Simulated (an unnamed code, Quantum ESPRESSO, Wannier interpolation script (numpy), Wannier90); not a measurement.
# Berry curvature and Hall response of VRu

Wanted: a Wannier model of VRu with spin–orbit coupling, checked against the run, and its Hall response.

Calculated with the unnamed code; PBE, plane waves, spinors with spin–orbit coupling; Wannier interpolation.

## (1) The starting structure

It takes space group P4/mmm (No. 123, tetragonal). The conventional cell has a = 2.944 Å, b = 2.944 Å, c = 3.126 Å, α = 90.00°, β = 90.00°, γ = 90.00°. Nearest to V lie 8 Ru at 2.60 Å. Nearest to Ru lie 8 V at 2.60 Å. Farther neighbours are not listed.

The cell is taken from the Crystallography Open Database. 

## (2) SCF on spinors

Without spin–orbit coupling the anomalous Hall conductivity of a collinear magnet vanishes, so the run uses two-component states. It also sets the energy scale for the windows of the Wannier step. With the coupling on, the direction of the moments lowers the symmetry and decides which components may be finite. A path through the zone is solved too, as a test for the model.

Starting order: parallel moments, majority spin along (0.00, 0.00, 1.00).

The input, input.yaml:

```yaml
crystal:
  lattice:
    - [2.944, 0.0, 0.0]
    - [0.0, 2.944, 0.0]
    - [0.0, 0.0, 3.126]
  atoms:
    - { symbol: V, position: [0.5, 0.5, 0.5], spin: 1.5, spin_axis: [0.0, 0.0, 1.0] }
    - { symbol: Ru, position: [0.0, 0.0, 0.0], spin: 1.5, spin_axis: [0.0, 0.0, 1.0] }
kpoints:
  mp_grid: { grid: [7, 7, 7] }
  band_path:
    path:
      - [0.0, 0.0, 0.0]
      - [0.0, 0.5, 0.0]
      - [0.5, 0.5, 0.0]
      - [0.0, 0.0, 0.0]
      - [0.0, 0.0, 0.5]
      - [0.0, 0.5, 0.5]
    npoints: 15
scf:
  occupations: { method: fermi_dirac, width: 0.05 }
  n_extra_bands: 25
  max_iter: 120
hamiltonian:
  xc: pbe
  pseudopotentials: { kind: nc_fr }
magnetization:
  noncollinear: true
  spin_orbit: true
basis:
  ecutwfc: "600 eV"
output:
  write_bands: true
  eigenvalues: true
checkpoint:
  write: ck
```

The run is started by

```sh
dft run input.yaml --threads 2 --pin off --max-ram 6144MiB --backend cpu --events-out ev --progress --plain --runs-dir out
```

Numbers of over 12 decimals in the logs are rounded to 6 here.

The log of the run:

```text
Warning: basis.ecutwfc = 600 eV is below the records' recommended 1142.878222 eV, and the density's cutoff is lower with it unless basis.ecutrho_ratio is high enough to keep the records' density cutoff: compare with a run at a higher cutoff
Warning: basis.ecutrho_ratio 4 (ecutrho = 2400 eV, dense FFT grid 24×24×25): the grid does not resolve the core-correction charge of V (measure 0.44 e/Å^2.5); warned from 0.08. The energy and each atom's force then go with where the atoms sit on the grid: [figures from the program's tests cut] If this deck is also warned that a cutoff or its ratio is below what is recommended, mend that before anything below. First try basis.xc_grid, which is 1 on this run (the dense grid itself), where it is not refused (2, then 3). Above 1 the core-correction charge is laid on the exchange–correlation grid, and this warning is never given, whether or not the level is enough: [rest of the remark cut]
scf.n_extra_bands = 25 over 29 filled bands (N_el = 29.0): the run solves 54 bands
Engine: dft, aarch64-unknown-linux-gnu
Pseudopotentials: kind: nc_fr
Pseudopotential: V, nc_fr, valence charge 13, recommended cutoff 1142.878222 eV (normal), V.nc_fr.paw (PseudoDojo's, or run here from an input of PseudoDojo's: the run reads no file of this project's for it)
Pseudopotential: Ru, nc_fr, valence charge 16, recommended cutoff 1142.878222 eV (normal), Ru.nc_fr.paw (PseudoDojo's, or run here from an input of PseudoDojo's: the run reads no file of this project's for it)
Functional definition: PBE
  parameter kappa = 0.804
  parameter beta = 0.066725
  exchange = pbe_x(kappa = kappa, mu = beta*pi^2/3)
  correlation = pbe_c(beta = beta)
Crystal: 2 atoms, lattice volume = 27.093 Å³
Basis set: ecut = 600 eV, 913 PW (Γ)
Bands: 54, of which v1, the nominal top of the filled ones, is band 29 counted from 1 (28 counted from 0)
Symmetry: 8 space group operations + 8 with time reversal
Magnetic group: BNS 123.345 (UNI 1005), of the structure as read, at distance tolerance 3.0e-5 Å
k-points: 40 of 343 (time reversal used)
Projection manifold: j_resolved (fully-relativistic pseudo-atomic orbitals)
Non-local potential: V, projectors of the file, l = 0: 2, l = 1: 4, l = 2: 4
Non-local potential: Ru, projectors of the file, l = 0: 2, l = 1: 4, l = 2: 4
Initial density: superposition of atomic densities (chi_scale 0.1, normalization cell)
Starting moments: Σ|m| = 3 μB on 2 of 2 sites
Initial wavefunctions: pseudopotential atomic-orbital guess
Functional: x = pbe(κ = 0.804, μ = 0.219515), c = pbe(β = 0.066725)
SCF iter   1: F=—  HF=-4754.583466 eV  |F-HF|=—  |Δ(HF+E_count)|=         —  Δρ=1.68e-1  dr2=6.74e0  dr2_m=1.75e0  ethr=3.10e-3  |M|=9.16e-1 ∫|m|=9.20e-1 μB  |m|>n=0.0e0 m-floor=0.0e0 τ_xc=0.0e0 mc-row=0.0e0  β_m=0.30  ⟨swp⟩=11.5  Hψ=15736  notcnv=0  defer=439
preconditioner: auto → none  [metal: Δε(μ)=0.004 eV  Ē_g=13.122 eV  σ=0.050 eV  W_gap=0.02  n_scr=6 (ndim 8)  ℏωp=25.7 eV  f_vac=0.000  D(μ)=1.99/eV (n_scr^D=26)  sad-step TF]
SCF iter   2: F=—  HF=-4753.677077 eV  |F-HF|=—  |Δ(HF+E_count)|=   9.06e-1  Δρ=1.23e-1  dr2=1.92e0  dr2_m=9.36e-1  ethr=3.10e-3  |M|=8.52e-1 ∫|m|=8.58e-1 μB  |m|>n=0.0e0 m-floor=0.0e0 τ_xc=6.3e-4 mc-row=0.0e0  β_m=0.30  ⟨swp⟩=3.0  Hψ=3754  notcnv=0  defer=588
SCF iter   3: F=—  HF=-4753.573229 eV  |F-HF|=—  |Δ(HF+E_count)|=   1.04e-1  Δρ=1.05e-1  dr2=4.40e0  dr2_m=4.19e-1  ethr=3.10e-3  |M|=8.96e-1 ∫|m|=9.01e-1 μB  |m|>n=0.0e0 m-floor=0.0e0 τ_xc=8.8e-4 mc-row=0.0e0  β_m=0.30  ⟨swp⟩=3.3  Hψ=3395  notcnv=0  defer=588
SCF iter   4: F=—  HF=-4753.265151 eV  |F-HF|=—  |Δ(HF+E_count)|=   3.08e-1  Δρ=6.21e-2  dr2=4.68e-2  dr2_m=2.39e-1  ethr=3.10e-3  |M|=8.29e-1 ∫|m|=8.39e-1 μB  |m|>n=0.0e0 m-floor=0.0e0 τ_xc=9.8e-4 mc-row=0.0e0  β_m=0.30  ⟨swp⟩=2.3  Hψ=2918  notcnv=0  defer=571
SCF iter   5: F=—  HF=-4753.307190 eV  |F-HF|=—  |Δ(HF+E_count)|=   4.20e-2  Δρ=4.73e-2  dr2=9.10e-2  dr2_m=1.39e-1  ethr=1.61e-4  |M|=7.78e-1 ∫|m|=7.91e-1 μB  |m|>n=0.0e0 m-floor=0.0e0 τ_xc=1.1e-3 mc-row=0.0e0  β_m=0.30  ⟨swp⟩=3.2  Hψ=3041  notcnv=0  defer=571
SCF iter   6: F=—  HF=-4753.320391 eV  |F-HF|=—  |Δ(HF+E_count)|=   1.32e-2  Δρ=3.62e-2  dr2=4.84e-4  dr2_m=8.14e-2  ethr=1.61e-4  |M|=7.37e-1 ∫|m|=7.54e-1 μB  |m|>n=0.0e0 m-floor=0.0e0 τ_xc=1.1e-3 mc-row=0.0e0  β_m=0.30  ⟨swp⟩=2.0  Hψ=1878  notcnv=0  defer=571
SCF iter   7: F=—  HF=-4753.332328 eV  |F-HF|=—  |Δ(HF+E_count)|=   1.19e-2  Δρ=2.90e-2  dr2=1.04e-4  dr2_m=5.21e-2  ethr=1.67e-6  |M|=6.88e-1 ∫|m|=7.13e-1 μB  |m|>n=0.0e0 m-floor=0.0e0 τ_xc=1.2e-3 mc-row=0.0e0  β_m=0.30  ⟨swp⟩=2.8  Hψ=3061  notcnv=0  defer=565
SCF iter   8: F=—  HF=-4753.340146 eV  |F-HF|=—  |Δ(HF+E_count)|=   7.82e-3  Δρ=2.35e-2  dr2=6.95e-5  dr2_m=3.42e-2  ethr=3.59e-7  |M|=6.44e-1 ∫|m|=6.78e-1 μB  |m|>n=0.0e0 m-floor=0.0e0 τ_xc=1.2e-3 mc-row=0.0e0  β_m=0.30  ⟨swp⟩=2.2  Hψ=3068  notcnv=0  defer=561
Mixer restart at iter 8: flushing history
spin-set hold released at iteration 8 (site moments contracting): the magnetisation degrees of freedom join the quasi-Newton model from the next iteration; the mixer history was flushed
SCF iter   9: F=—  HF=-4753.345458 eV  |F-HF|=—  |Δ(HF+E_count)|=   5.31e-3  Δρ=1.93e-2  dr2=1.08e-4  dr2_m=2.31e-2  ethr=2.40e-7  |M|=6.06e-1 ∫|m|=6.49e-1 μB  |m|>n=0.0e0 m-floor=0.0e0 τ_xc=1.2e-3 mc-row=0.0e0  β_m=0.50  ⟨swp⟩=2.0  Hψ=3039  notcnv=0  defer=561
[...]
SCF iter  13: F=—  HF=-4753.360275 eV  |F-HF|=—  |Δ(HF+E_count)|=   7.64e-4  Δρ=1.83e-3  dr2=7.02e-5  dr2_m=2.07e-4  ethr=2.40e-7  |M|=3.40e-1 ∫|m|=4.08e-1 μB  |m|>n=0.0e0 m-floor=0.0e0 τ_xc=7.8e-4 mc-row=0.0e0  β_m=0.90  ⟨swp⟩=2.8  Hψ=3389  notcnv=0  defer=547
SCF iter  14: F=—  HF=-4753.360688 eV  |F-HF|=—  |Δ(HF+E_count)|=   4.13e-4  Δρ=9.35e-4  dr2=1.94e-4  dr2_m=4.44e-5  ethr=2.40e-7  |M|=2.94e-1 ∫|m|=3.44e-1 μB  |m|>n=0.0e0 m-floor=0.0e0 τ_xc=5.5e-4 mc-row=0.0e0  β_m=0.77  ⟨swp⟩=3.0  Hψ=3365  notcnv=0  defer=547
SCF iter  15: F=—  HF=-4753.360678 eV  |F-HF|=—  |Δ(HF+E_count)|=   9.98e-6  Δρ=4.84e-4  dr2=7.42e-6  dr2_m=1.46e-5  ethr=2.40e-7  |M|=2.76e-1 ∫|m|=3.18e-1 μB  |m|>n=0.0e0 m-floor=0.0e0 τ_xc=4.6e-4 mc-row=0.0e0  β_m=0.83  ⟨swp⟩=2.3  Hψ=3006  notcnv=0  defer=547
SCF iter  16: F=—  HF=-4753.360693 eV  |F-HF|=—  |Δ(HF+E_count)|=   1.52e-5  Δρ=1.18e-4  dr2=5.50e-7  dr2_m=8.67e-7  ethr=2.56e-8  |M|=2.77e-1 ∫|m|=3.16e-1 μB  |m|>n=0.0e0 m-floor=0.0e0 τ_xc=4.3e-4 mc-row=0.0e0  β_m=0.89  ⟨swp⟩=2.2  Hψ=2916  notcnv=0  defer=547
SCF iter  17: F=—  HF=-4753.360694 eV  |F-HF|=—  |Δ(HF+E_count)|=   7.52e-7  Δρ=3.85e-5  dr2=2.35e-7  dr2_m=9.29e-8  ethr=1.90e-9  |M|=2.77e-1 ∫|m|=3.15e-1 μB  |m|>n=0.0e0 m-floor=0.0e0 τ_xc=4.2e-4 mc-row=0.0e0  β_m=0.80  ⟨swp⟩=2.8  Hψ=3320  notcnv=0  defer=547
SCF iter  18: F=—  HF=-4753.360694 eV  |F-HF|=—  |Δ(HF+E_count)|=   4.34e-8  Δρ=4.14e-5  dr2=6.91e-7  dr2_m=2.27e-8  ethr=8.11e-10  |M|=2.77e-1 ∫|m|=3.16e-1 μB  |m|>n=0.0e0 m-floor=0.0e0 τ_xc=4.2e-4 mc-row=0.0e0  β_m=0.65  ⟨swp⟩=2.0  Hψ=2399  notcnv=0  defer=547
SCF iter  19: F=—  HF=-4753.360694 eV  |F-HF|=—  |Δ(HF+E_count)|=   6.30e-9  Δρ=4.00e-5  dr2=6.67e-7  dr2_m=1.61e-8  ethr=8.11e-10  |M|=2.77e-1 ∫|m|=3.15e-1 μB  |m|>n=0.0e0 m-floor=0.0e0 τ_xc=4.2e-4 mc-row=0.0e0  β_m=0.49  ⟨swp⟩=2.1  Hψ=2198  notcnv=0  defer=547
SCF iter  20: F=—  HF=-4753.360694 eV  |F-HF|=—  |Δ(HF+E_count)|=   3.20e-8  Δρ=1.65e-5  dr2=1.15e-7  dr2_m=4.95e-9  ethr=8.11e-10  |M|=2.77e-1 ∫|m|=3.15e-1 μB  |m|>n=0.0e0 m-floor=0.0e0 τ_xc=4.2e-4 mc-row=0.0e0  β_m=0.67  ⟨swp⟩=1.2  Hψ=1629  notcnv=0  defer=547
SCF iter  21: F=—  HF=-4753.360694 eV  |F-HF|=—  |Δ(HF+E_count)|=   3.90e-9  Δρ=3.93e-6  dr2=6.09e-9  dr2_m=6.06e-10  ethr=3.45e-10  |M|=2.77e-1 ∫|m|=3.15e-1 μB  |m|>n=0.0e0 m-floor=0.0e0 τ_xc=4.2e-4 mc-row=0.0e0  β_m=0.80  ⟨swp⟩=15.6  Hψ=11976  notcnv=0
SCF iter  22: F=-4753.360694 eV  HF=-4753.360694 eV  |F-HF|=2.18e-11  |Δ(HF+E_count)|=  5.29e-10  Δρ=1.19e-6  dr2=9.87e-11  dr2_m=9.07e-11  ethr=2.10e-11  |M|=2.77e-1 ∫|m|=3.15e-1 μB  |m|>n=0.0e0 m-floor=0.0e0 τ_xc=4.2e-4 mc-row=0.0e0  ⟨swp⟩=3.0  Hψ=3925  notcnv=0
SCF 1 converged in 22 iterations: F = -4753.360694 eV  dr2 = 9.87e-11
NSCF: frozen V_eff on 76 k-points
SCF converged after 22 iterations
Magnetization: |M| = 0.2768 μB,  M = (+0.0000, +0.0000, +0.2768) μB
Absolute magnetization: 0.3151 μB (∫|m|)
  site 0: m = (-0.0000, +0.0000, +0.2437) μB, |m| = 0.2437 μB  (R = 1.07 Å)
  site 1: m = (+0.0000, +0.0000, +0.0043) μB, |m| = 0.0043 μB  (R = 1.07 Å)
Free energy (F): -4753.360694 eV
Harris-Foulkes:  -4753.360694 eV  (|F-HF|=2.18e-11)
Internal energy: -4753.336872 eV  (E = F + TS)
E sigma→0 (E₀):  -4753.348783 eV
Entropy (-TS):   -0.023822 eV (-11.911 meV/atom)
Fermi energy:    20.966417 eV
--- Per-component energies (eV) ---
  E_band       = -211.599457
  E_kinetic    = 1687.398755
  E_local      = -2988.292068  (includes V_loc(G=0)·N_el)
  E_nonlocal   = 240.709496
  E_hartree    = 770.854294
  E_xc         = -773.898543
  E_vxc        = -693.124033  (∫ρ·V_xc dr)
  E_ewald      = -3690.108806
  E_smearing   = -0.023822  (= −TS)
  E_closure    = 0.000000  (closes the sum)
  Σ components = -4753.360694   (vs F -4753.360694, Δ=0.00e0)
--- Band table (eV; the first three rows and the last of 40) ---
  k-point 0: bands = [... 25 lower, 18.7995, 19.2269, 19.2986, 21.3010, 21.4388, 21.9098, 22.0485, 23.1221, ... 21 higher]
  k-point 1: bands = [... 25 lower, 18.8006, 19.3675, 19.4347, 20.9755, 21.1127, 21.9326, 22.0707, 22.6046, ... 21 higher]
  k-point 2: bands = [... 25 lower, 18.8817, 19.7693, 19.8168, 20.1211, 20.2578, 21.5851, 21.6720, 21.8156, ... 21 higher]
  k-point 39: bands = [... 25 lower, 18.7270, 18.7986, 18.9085, 21.0776, 21.1616, 21.5238, 21.5806, 22.3328, ... 21 higher]
```

It took 36 s on 2 threads of Arm Neoverse V1, shared host; peak memory 0.39 GiB.

Numbers from this step:

| Item | Value |
| --- | --- |
| Fermi energy | 20.97 eV |
| magnetization | 0.2768 μB |

Spin moment about the atom, smooth weight 0.5 Å wide by atom:

| atom | x (μB) | y (μB) | z (μB) | size |
| --- | --- | --- | --- | --- |
| V1 | 0.000 | 0.000 | 0.227 | 0.227 |
| Ru2 | 0.000 | 0.000 | 0.015 | 0.015 |

The largest moment ends at 0.23 μB, far under the largest typed one.

The cutoff lies under the one recommended for these potentials, to save time; total energies need not be converged at it.

## (3) Overlaps and projections

The dense sums are done on a tight-binding model made from this coarse mesh. The frozen window covers the Fermi energy, where the model has to be best; the outer window reaches high to give the trial orbitals states to project on.

Trial orbitals: V 4s, V 4p, V 3d, Ru 5s, Ru 5p and Ru 4d (36 spinor functions). The windows are counted from the Fermi energy of the run before: outer to 43.8 eV above it, frozen to 3.0 eV.

input.yaml, the sections that differ from step 2:

```yaml
kpoints:
  mp_grid: { grid: [7, 7, 7] }
checkpoint:
  read: ck
  post_process_only: true
output:
  wannier:
    kmesh: [5, 5, 5]
    projections:
      - { species: V, l: s, shell: 4 }
      - { species: V, l: p, shell: 4 }
      - { species: V, l: d, shell: 3 }
      - { species: Ru, l: s, shell: 5 }
      - { species: Ru, l: p, shell: 5 }
      - { species: Ru, l: d, shell: 4 }
    seedname: w
    disentanglement: { window: [12.78, 64.75], frozen_window: [12.78, 23.97] }
# crystal, scf, hamiltonian, magnetization, basis: as in step 2
```

The log of the run:

```text
[...]
V: the file doesn't list 4p, so it is added from the neutral free atom
Ru: the file doesn't list 5p, so it is added from the neutral free atom
[...]
Crystal: 2 atoms, lattice volume = 27.093 Å³
Basis set: ecut = 600 eV, 913 PW (Γ)
Bands: 54, of which v1, the nominal top of the filled ones, is band 29 counted from 1 (28 counted from 0)
Symmetry: 8 space group operations + 8 with time reversal
[...]
k-points: 40 of 343 (time reversal used)
Projection manifold: j_resolved (fully-relativistic pseudo-atomic orbitals)
[...]
Stability of the state it starts from, as read at its close in the noncollinear treatment: not read negative (Ritz values of 1 − χ₀K, real part plus size of imaginary part, from 0.17 to 0.19, by its mixing steps under the symmetry group of the SCF that read it)
Starting moments: Σ|m| = 3 μB on 2 of 2 sites; this step starts from the density that it was given
[...]
NSCF: frozen V_eff on 40 k-points
SCF 1: post-processed at a frozen density
[...]
WARN: eigensolver did not converge (k=8): 2 band(s) unlocked after 20 sweeps at ethr=1.89e-12 eV (storage-precision floor; scheduled 1.00e-12 eV) (lowest unlocked band 52, counted from 0; max residual 3.65e-4 eV among the unlocked bands, 3.65e-4 eV over every band; other slots of this pass that fall short are told together in one closing line; warning suppressed until the next SCF loop or pass starts)
WARN: eigensolver did not converge in 6 slots of this pass, the one above among them; of largest residual over every band (k=16): 2 band(s) unlocked (lowest unlocked band 52, counted from 0; max residual 8.26e-4 eV among the unlocked bands, 8.26e-4 eV over every band); of lowest unlocked band (k=8): band 52
the Wannier pass solved 21 of the 125 points of its mesh, and has the states at the others by symmetry: states obtained by the crystal's operations at points that were solved too leave a residual of 8.77e-13 eV (read by the count's bands and the next), within 8.33e-6 eV
[...]
post-processed at a frozen density (a non-self-consistent diagonalisation pass)
Frozen density: held to its close (this run's Kohn–Sham map moves it by 1.017 times the closing residual that it is held to, a close tighter than 2.5e-8 e/Å³ being held as that figure; up to 4 times is held)
Magnetization: |M| = 0.2768 μB,  M = (+0.0000, +0.0000, +0.2768) μB
Absolute magnetization: 0.3151 μB (∫|m|)
  site 0: m = (-0.0000, -0.0000, +0.2437) μB, |m| = 0.2437 μB  (R = 1.07 Å)
  site 1: m = (-0.0000, +0.0000, +0.0043) μB, |m| = 0.0043 μB  (R = 1.07 Å)
Free energy (F): -4753.360694 eV
[...]
Internal energy: -4753.336872 eV  (E = F + TS)
E sigma→0 (E₀):  -4753.348783 eV
Entropy (-TS):   -0.023822 eV (-11.911 meV/atom)
Fermi energy:    20.966417 eV
[...]
--- Band table (eV; the first three rows and the last of 40) ---
  k-point 0: bands = [... 25 lower, 18.7995, 19.2269, 19.2986, 21.3010, 21.4388, 21.9098, 22.0485, 23.1221, ... 21 higher]
  k-point 1: bands = [... 25 lower, 18.8006, 19.3675, 19.4347, 20.9755, 21.1127, 21.9326, 22.0707, 22.6046, ... 21 higher]
  k-point 2: bands = [... 25 lower, 18.8817, 19.7693, 19.8168, 20.1211, 20.2578, 21.5851, 21.6720, 21.8156, ... 21 higher]
  k-point 39: bands = [... 25 lower, 18.7270, 18.7986, 18.9085, 21.0776, 21.1616, 21.5238, 21.5806, 22.3328, ... 21 higher]
```

Elapsed: 63 s, on 2 threads; peak memory 0.95 GiB; 2 min of CPU time.

The run warns that some states missed the solver's threshold; the test on the path below shows whether that reached the model.

The run wrote the overlaps, projections and energies for the next step.

(Continued in part 2 of 3.)

[Logs and program files are shortened in this print: banners, set-up blocks, solver, clock and traceback lines can be left out without a mark of their own.]

[Logs are printed without paths, hosts, clocks, repeated set-up lines and the standing remarks that a program may print on its own settings, such as how far it seeks lower states.]

[Hosts, paths, dates, database ids (printed as entryN), source tags and the programs' standing remarks are cut or masked in the printed files.]

[Where a cell is said to come from a database of computed structures, the database is the Materials Project.]

[Lattice constants of own cells that a recipe calls measured were typed without a cited source.]

[This study's Quantum ESPRESSO runs used version 7.5.]
